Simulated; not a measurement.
**Preparing CaC2 (C2/m) as a host crystal**

Aim: the runs on the perfect crystal CaC2 (C2/m) that a defect calculation needs first.

Program: an electronic-structure code. Level of theory: plane-wave PAW DFT, PBEsol; relaxation of the defect-free supercell from random displacements, a test of the host's stability. Results are calculated unless marked as measured.

## 1. Starting point

The structure is monoclinic, space group C2/m (No. 12). Conventional cell: a = 7.071 Å, b = 3.778 Å, c = 7.345 Å, α = 90.00°, β = 106.87°, γ = 90.00°. Nearest to Ca lie 9 C at 2.54 to 2.89 Å. C has 1 C at 1.26 Å and 4 Ca at 2.58 to 2.73 Å nearest. Nearest to C lie 1 C at 1.26 Å and 5 Ca at 2.54 to 2.89 Å. Farther neighbours are not listed.

## 2. Defect free supercell relaxed from displaced atoms

The input displaces the atoms at random before the relaxation, so that it can leave a symmetric saddle if there is one.

Input file pristine.rattled/input.yaml:

```yaml
crystal:
  lattice:
    - [-2.1349123197, 3.7776556005, 7.0281282282]
    - [4.9358956587, 0.0, 7.0311905048]
    - [7.0708079783, 3.7776556005, 0.0030622766]
  atoms:
    - { symbol: Ca, position: [0.4770472502, 0.2763348097, 0.0229527498] }
    - { symbol: Ca, position: [0.4770472502, 0.2763348097, 0.5229527498] }
    - { symbol: Ca, position: [0.9770472502, 0.7763348097, 0.0229527498] }
    - { symbol: Ca, position: [0.9770472502, 0.7763348097, 0.5229527498] }
    - { symbol: Ca, position: [0.0229527498, 0.2236651903, 0.4770472502] }
    - { symbol: Ca, position: [0.0229527498, 0.2236651903, 0.9770472502] }
    - { symbol: Ca, position: [0.5229527498, 0.7236651903, 0.4770472502] }
    - { symbol: Ca, position: [0.5229527498, 0.7236651903, 0.9770472502] }
    - { symbol: C, position: [0.2425643765, 0.3228193968, 0.2574356235] }
    - { symbol: C, position: [0.2425643765, 0.3228193968, 0.7574356235] }
    - { symbol: C, position: [0.7425643765, 0.8228193968, 0.2574356235] }
    - { symbol: C, position: [0.7425643765, 0.8228193968, 0.7574356235] }
    - { symbol: C, position: [0.2574356235, 0.1771806032, 0.2425643765] }
    - { symbol: C, position: [0.2574356235, 0.1771806032, 0.7425643765] }
    - { symbol: C, position: [0.7574356235, 0.6771806032, 0.2425643765] }
    - { symbol: C, position: [0.7574356235, 0.6771806032, 0.7425643765] }
    - { symbol: C, position: [0.3040538467, 0.7549288738, 0.1959461533] }
    - { symbol: C, position: [0.3040538467, 0.7549288738, 0.6959461533] }
    - { symbol: C, position: [0.8040538467, 0.2549288738, 0.1959461533] }
    - { symbol: C, position: [0.8040538467, 0.2549288738, 0.6959461533] }
    - { symbol: C, position: [0.1959461533, 0.7450711262, 0.3040538467] }
    - { symbol: C, position: [0.1959461533, 0.7450711262, 0.8040538467] }
    - { symbol: C, position: [0.6959461533, 0.2450711262, 0.3040538467] }
    - { symbol: C, position: [0.6959461533, 0.2450711262, 0.8040538467] }
basis:
  ecutwfc: 420
  xc_grid: 2
hamiltonian:
  xc: pbesol
kpoints:
  mp_grid: { grid: [1, 1, 1] }
scf:
  occupations: { method: fermi_dirac, width: 0.01 }
  max_iter: 100
  lower_state_search: "off"
output:
  forces: true
relax:
  f_tol: 0.015
  max_steps: 120
  random_displacement: { amplitude: 0.06, seed: 68 }
checkpoint:
  write: "../pristine.rattled.run"
  compress: false
  write_wavefunctions: false
  write_every: 100000
```

The run is started by

```
$ dft run input.yaml --threads 8 --pin off --max-ram 15073MiB --backend cpu --events-out ev --progress --plain --runs-dir out
```

Numbers of over 12 decimals in the logs are rounded to 6 here.

The log of the run:

```text
[... repeated set-up lines and file paths are left out, and long positions are rounded to six places ...]
Engine: dft, x86_64-unknown-linux-gnu
Pseudopotentials: kind: paw
Pseudopotential: Ca, paw, valence charge 10, recommended cutoff 420 eV (normal), Ca.paw
Pseudopotential: C, paw, valence charge 4, recommended cutoff 420 eV (normal), C.paw
Functional definition: PBEsol
  exchange = pbesol_x
  correlation = pbesol_c
Crystal: 24 atoms, lattice volume = 375.507 Å³
Basis set: ecut = 420 eV, 7349 PW (Γ), exchange–correlation on 120×120×108 points (8 copies of the dense FFT grid, shifted against one another)
Bands: 96, of which v1, the nominal top of the filled ones, is band 72 counted from 1 (71 counted from 0)
Symmetry: 1 space group operations
k-points: 1
Non-local potential: Ca, projectors of the file, l = 0: 3, l = 1: 2, l = 2: 2
Non-local potential: C, projectors of the file, l = 0: 2, l = 1: 2, l = 2: 1
PAW form: soft (Blöchl's): semilocal exchange-correlation on the pseudo side does not see the compensation charge
PAW frozen core: Ca, regenerated for the run's functional, and the local potential with it (the file was generated under x = pbe(κ = 0.804, μ = 0.219515), c = pbe(β = 0.066725))
PAW frozen core: C, regenerated for the run's functional, and the local potential with it (the file was generated under x = pbe(κ = 0.804, μ = 0.219515), c = pbe(β = 0.066725))
PAW one-centre angular grid: Ca, 110 points (default); XC on 64 Gauss nodes
PAW one-centre angular grid: C, 110 points (default); XC on 64 Gauss nodes
Initial density: superposition of atomic densities (neutral atoms: chi_scale 0, normalization atom), corrected by the library's trained network
Initial wavefunctions: pseudopotential atomic-orbital guess
Functional: x = pbesol(κ = 0.804, μ = 0.123457), c = pbesol(β = 0.046)
SCF iter   1: F=—  HF=-18293.919256 eV  |F-HF|=—  |Δ(HF+E_count)|=         —  Δρ=6.58e-3  dr2=1.16e-1  ethr=1.77e-3  ⟨swp⟩=7.0  Hψ=411  notcnv=0  defer=9
preconditioner: auto → Resta (q_TF=auto, 2.325 Å⁻¹)  ε∞=3.1  [insulator: Δε(μ)=2.117 eV  Ē_g=14.797 eV  σ=0.010 eV  W_gap=1.00  n_scr=72 (ndim 8)  ℏωp=21.7 eV  f_vac=0.000  D(μ)=0.00/eV (n_scr^D=0)  ε∞_Penn≈3.1]
SCF iter   2: F=—  HF=-18293.897331 eV  |F-HF|=—  |Δ(HF+E_count)|=   2.19e-2  Δρ=3.05e-3  dr2=2.58e-2  ethr=8.06e-5  ⟨swp⟩=2.0  Hψ=143  notcnv=0  defer=17
SCF iter   3: F=—  HF=-18293.894958 eV  |F-HF|=—  |Δ(HF+E_count)|=   2.37e-3  Δρ=5.60e-4  dr2=1.55e-3  ethr=1.79e-5  ⟨swp⟩=2.0  Hψ=122  notcnv=0  defer=17
SCF iter   4: F=—  HF=-18293.895533 eV  |F-HF|=—  |Δ(HF+E_count)|=   5.75e-4  Δρ=3.84e-4  dr2=8.82e-4  ethr=1.08e-6  ⟨swp⟩=2.0  Hψ=126  notcnv=0  defer=17
SCF iter   5: F=—  HF=-18293.895438 eV  |F-HF|=—  |Δ(HF+E_count)|=   9.43e-5  Δρ=1.01e-4  dr2=5.30e-5  ethr=6.13e-7  ⟨swp⟩=2.0  Hψ=114  notcnv=0  defer=17
SCF iter   6: F=—  HF=-18293.895441 eV  |F-HF|=—  |Δ(HF+E_count)|=   2.81e-6  Δρ=3.93e-5  dr2=5.96e-6  ethr=3.68e-8  ⟨swp⟩=2.0  Hψ=114  notcnv=0  defer=17
SCF iter   7: F=-18293.895443 eV  HF=-18293.895444 eV  |F-HF|=1.36e-6  |Δ(HF+E_count)|=   2.76e-6  Δρ=2.09e-5  dr2=2.31e-6  ethr=3.91e-9  ⟨swp⟩=4.0  Hψ=276  notcnv=0
SCF 1 converged in 7 iterations: F = -18293.895443 eV  dr2 = 2.31e-6
  greatest PAW one-centre occupation: 0.996 electrons in one spin orbital (limit 2), on the Ca atom at site 2 (counted from 0), in its partial waves of l = 0
relax step   1: F+E_penalty+E_count = -18293.89544264 eV  Δ(F+E_penalty+E_count) = +0.000e0 eV  max|allowed force component| = 1.760e0 eV/Å  Δτ_max = 0.0000 Å  (7 SCF iters, dr2 threshold 5.63e-6 eV, accepted)
[... the SCF cycles and remarks between the steps are left out from here to the last step ...]
relax step   2: F+E_penalty+E_count = -18294.07936528 eV  Δ(F+E_penalty+E_count) = -1.839e-1 eV  max|allowed force component| = 9.383e-1 eV/Å  Δτ_max = 0.1626 Å  (7 SCF iters, dr2 threshold 1.00e-4 eV, accepted)
relax step   3: F+E_penalty+E_count = -18294.17779544 eV  Δ(F+E_penalty+E_count) = -9.843e-2 eV  max|allowed force component| = 2.884e-2 eV/Å  Δτ_max = 0.0759 Å  (6 SCF iters, dr2 threshold 5.50e-5 eV, accepted)
relax step   4: F+E_penalty+E_count = -18294.17780198 eV  Δ(F+E_penalty+E_count) = -6.540e-6 eV  max|allowed force component| = 2.858e-2 eV/Å  Δτ_max = 0.0000 Å  (5 SCF iters, accepted)
SCF iter   1: F=—  HF=-18294.178921 eV  |F-HF|=—  |Δ(HF+E_count)|=         —  Δρ=1.17e-3  dr2=2.98e-3  ethr=2.33e-5  ⟨swp⟩=3.0  Hψ=175  notcnv=0  defer=16
SCF iter   2: F=—  HF=-18294.178294 eV  |F-HF|=—  |Δ(HF+E_count)|=   6.26e-4  Δρ=5.54e-4  dr2=6.39e-4  ethr=2.07e-6  ⟨swp⟩=2.0  Hψ=150  notcnv=0  defer=16
SCF iter   3: F=—  HF=-18294.178199 eV  |F-HF|=—  |Δ(HF+E_count)|=   9.59e-5  Δρ=2.07e-4  dr2=2.37e-4  ethr=4.44e-7  ⟨swp⟩=2.0  Hψ=120  notcnv=0  defer=16
SCF iter   4: F=—  HF=-18294.178163 eV  |F-HF|=—  |Δ(HF+E_count)|=   3.57e-5  Δρ=4.65e-5  dr2=6.36e-6  ethr=1.65e-7  ⟨swp⟩=2.0  Hψ=117  notcnv=0  defer=16
SCF iter   5: F=—  HF=-18294.178605 eV  |F-HF|=—  |Δ(HF+E_count)|=   4.42e-4  Δρ=1.73e-5  dr2=1.70e-6  ethr=4.42e-9  ⟨swp⟩=2.0  Hψ=112  notcnv=0  defer=16
SCF iter   6: F=—  HF=-18294.178605 eV  |F-HF|=—  |Δ(HF+E_count)|=   1.60e-7  Δρ=6.30e-6  dr2=1.76e-7  ethr=1.18e-9  ⟨swp⟩=2.0  Hψ=116  notcnv=0  defer=16
SCF iter   7: F=-18294.178605 eV  HF=-18294.178605 eV  |F-HF|=5.29e-9  |Δ(HF+E_count)|=   1.50e-8  Δρ=2.05e-6  dr2=1.50e-8  ethr=6.94e-11  ⟨swp⟩=4.0  Hψ=271  notcnv=0
SCF 5 converged in 7 iterations: F = -18294.178605 eV  dr2 = 1.50e-8
relax step   5: F+E_penalty+E_count = -18294.17860475 eV  Δ(F+E_penalty+E_count) = -8.028e-4 eV  max|allowed force component| = 5.049e-3 eV/Å  Δτ_max = 0.0101 Å  (7 SCF iters, accepted)
SCF converged after 7 iterations
Free energy (F): -18294.178605 eV
Harris-Foulkes:  -18294.178605 eV  (|F-HF|=5.29e-9)
Internal energy: -18294.178605 eV  (E = F + TS)
E sigma→0 (E₀):  -18294.178605 eV
Fermi energy:    5.476628 eV
--- Per-component energies (eV) ---
  E_band       = -1185.877409
  E_kinetic    = 3609.056163
  E_local      = -7637.952571  (includes V_loc(G=0)·N_el)
  E_nonlocal   = 967.978254
  E_hartree    = 2394.275929
  E_xc         = -1837.610695
  E_vxc        = -2294.623222  (∫ρ·V_xc dr)
  E_paw        = -8213.786960  (= ΣΔE_a)
  E_vpaw       = -618.887974  (= ΣTr[D̂ρ^β])
  E_aug_tail   = 0.000065  (compensation charges beyond the density's cutoff)
  E_ewald      = -7577.426753
  E_core_change = 1.287963  (= ΣΔE_core)
  E_smearing   = -0.000000  (= −TS)
  E_closure    = -0.000000  (closes the sum)
  Σ components = -18294.178605   (vs F -18294.178605, Δ=0.00e0)
--- Forces (eV/Å), atoms counted from 1 ---
  atom   1  Ca    -0.00165161    -0.00059164     0.00423185
  atom   2  Ca    -0.00179745     0.00011527     0.00338645
  atom   3  Ca    -0.00152468    -0.00052025     0.00340228
  atom   4  Ca    -0.00124600     0.00049164     0.00354189
  atom   5  Ca     0.00093576     0.00003988    -0.00382992
  atom   6  Ca     0.00129479     0.00029691    -0.00297542
  atom   7  Ca     0.00162116     0.00023069    -0.00367574
  atom   8  Ca     0.00133025    -0.00002855    -0.00351282
  atom   9  C     -0.00154796     0.00048950    -0.00174083
  atom  10  C     -0.00149269    -0.00017935    -0.00165817
  atom  11  C     -0.00241280    -0.00014669    -0.00138677
  atom  12  C     -0.00151007     0.00021936    -0.00246526
  atom  13  C      0.00233065     0.00031773     0.00181752
  atom  14  C      0.00163473    -0.00052315     0.00243151
  atom  15  C      0.00205698    -0.00007890     0.00181745
  atom  16  C      0.00159205    -0.00020963     0.00165880
  atom  17  C     -0.00100980    -0.00105793     0.00412981
  atom  18  C     -0.00262485    -0.00002375     0.00381726
  atom  19  C     -0.00164162    -0.00037839     0.00463547
  atom  20  C     -0.00104296     0.00072152     0.00444395
  atom  21  C      0.00139978     0.00083171    -0.00405702
  atom  22  C      0.00189536    -0.00040489    -0.00460820
  atom  23  C      0.00239111     0.00082836    -0.00439877
  atom  24  C      0.00103442    -0.00043953    -0.00505059
  max |Σ_I F_I| component: 4.53e-5 eV/Å
--- Relaxed structure (5 steps of the walk, 5 accepted, 0 SCFs on fresh bases) ---
  F+E_penalty+E_count = -18294.17860475 eV   max|allowed force component| = 5.049e-3 eV/Å
  atoms:
    - { symbol: Ca, position: [0.474896, 0.276780, 0.026812] }
    - { symbol: Ca, position: [0.474887, 0.276932, 0.526722] }
    - { symbol: Ca, position: [0.974903, 0.776807, 0.026773] }
    - { symbol: Ca, position: [0.974900, 0.776907, 0.526727] }
    - { symbol: Ca, position: [0.028322, 0.221012, 0.473353] }
    - { symbol: Ca, position: [0.028302, 0.220893, 0.973382] }
    - { symbol: Ca, position: [0.528319, 0.721035, 0.473348] }
    - { symbol: Ca, position: [0.528376, 0.720880, 0.973405] }
    - { symbol: C, position: [0.244461, 0.321604, 0.257208] }
    - { symbol: C, position: [0.244496, 0.321636, 0.757116] }
    - { symbol: C, position: [0.744481, 0.821574, 0.257274] }
    - { symbol: C, position: [0.744471, 0.821709, 0.757082] }
    - { symbol: C, position: [0.258692, 0.176246, 0.242852] }
    - { symbol: C, position: [0.258770, 0.176092, 0.743059] }
    - { symbol: C, position: [0.758771, 0.676202, 0.242899] }
    - { symbol: C, position: [0.758791, 0.676151, 0.743015] }
    - { symbol: C, position: [0.305050, 0.759561, 0.196930] }
    - { symbol: C, position: [0.304842, 0.759822, 0.696763] }
    - { symbol: C, position: [0.804982, 0.259623, 0.196885] }
    - { symbol: C, position: [0.804768, 0.259811, 0.696674] }
    - { symbol: C, position: [0.198226, 0.738216, 0.303194] }
    - { symbol: C, position: [0.198416, 0.738011, 0.803399] }
    - { symbol: C, position: [0.698242, 0.238159, 0.303220] }
    - { symbol: C, position: [0.698409, 0.238065, 0.803422] }
```

Run time: 4.7 s. Hardware: 8 threads of AMD EPYC 7R43, shared host; peak memory 0.54 GiB; 26 s of CPU time.

The steps of the relaxation:

```
step  energy less that of the first step (eV)  largest force component (eV/Å)
   1                                   0.0000                          1.7602
   2                                  -0.1839                          0.9383
   3                                  -0.2824                          0.0288
   4                                  -0.2824                          0.0286
   5                                  -0.2832                          0.0050
```

The atoms that moved most (Å, from the sites as typed, ahead of the random displacement, the mean shift of all atoms taken out):

```
atom      dx      dy      dz  length
 C18   0.037   0.000   0.036   0.052
 C23  -0.037  -0.001  -0.036   0.051
 C22  -0.036   0.001  -0.036   0.051
 C21  -0.036  -0.001  -0.036   0.051
 C19   0.036   0.001   0.036   0.051
 C17   0.036   0.001   0.036   0.051
 C20   0.036  -0.001   0.036   0.051
 C24  -0.036   0.001  -0.036   0.051
```

Final coordinates:

```xyz
24
Lattice="-2.1349 3.7777 7.0281 4.9359 0.0000 7.0312 7.0708 3.7777 0.0031" Properties=species:S:1:pos:R:3 pbc="T T T"
Ca    0.5419    1.8953    5.2838
Ca    4.0774    3.7837    5.2863
Ca    1.9422    3.7840   12.3137
Ca    5.4778    5.6726   12.3159
Ca    4.3774    1.8952    1.7545
Ca    7.9125    3.7840    1.7550
Ca    5.7780    3.7840    8.7843
Ca    9.3129    5.6732    8.7851
C     2.8842    1.8951    3.9801
C     6.4190    3.7837    3.9822
C     4.2849    3.7843   11.0097
C     7.8197    5.6724   11.0121
C     2.0348    1.8947    3.0581
C     5.5708    3.7846    3.0591
C     3.4353    3.7840   10.0880
C     6.9712    5.6733   10.0893
C     4.4903    1.8963    7.4851
C     8.0263    3.7837    7.4871
C     0.9550    3.7847    7.4836
C     4.4903    5.6719    7.4849
C     5.3644    1.8942    6.5846
C     8.8998    3.7845    6.5861
C     1.8288    3.7832    6.5828
C     5.3649    5.6734    6.5849
```

The relaxation ends 12 meV an atom lower than the displaced start, with a largest force component of 0.0050 eV/Å.

## 3. Results

```
symmetric supercell less the displaced and relaxed one : 0.000 eV
```

What this shows: The energy fell by 0.283 eV from the randomly displaced start; against the sites as typed, C18 ends farthest off, by 0.05 Å, once the mean shift is taken out. The displaced cell ends within 0.01 eV of the symmetric one, so no lower structure shows in this supercell. All at zero temperature.

[Logs are printed without paths, hosts, clocks, repeated set-up lines and the standing remarks that a program may print on its own settings, such as how far it seeks lower states.]

[Hosts, paths, dates, database ids (printed as entryN), source tags and the programs' standing remarks are cut or masked in the printed files.]

[Runs of the host that timed out are not shown.]

[For some hosts the program warned that the k-mesh of the response run may be too coarse for force constants and the static dielectric constant; such warnings are not always shown.]
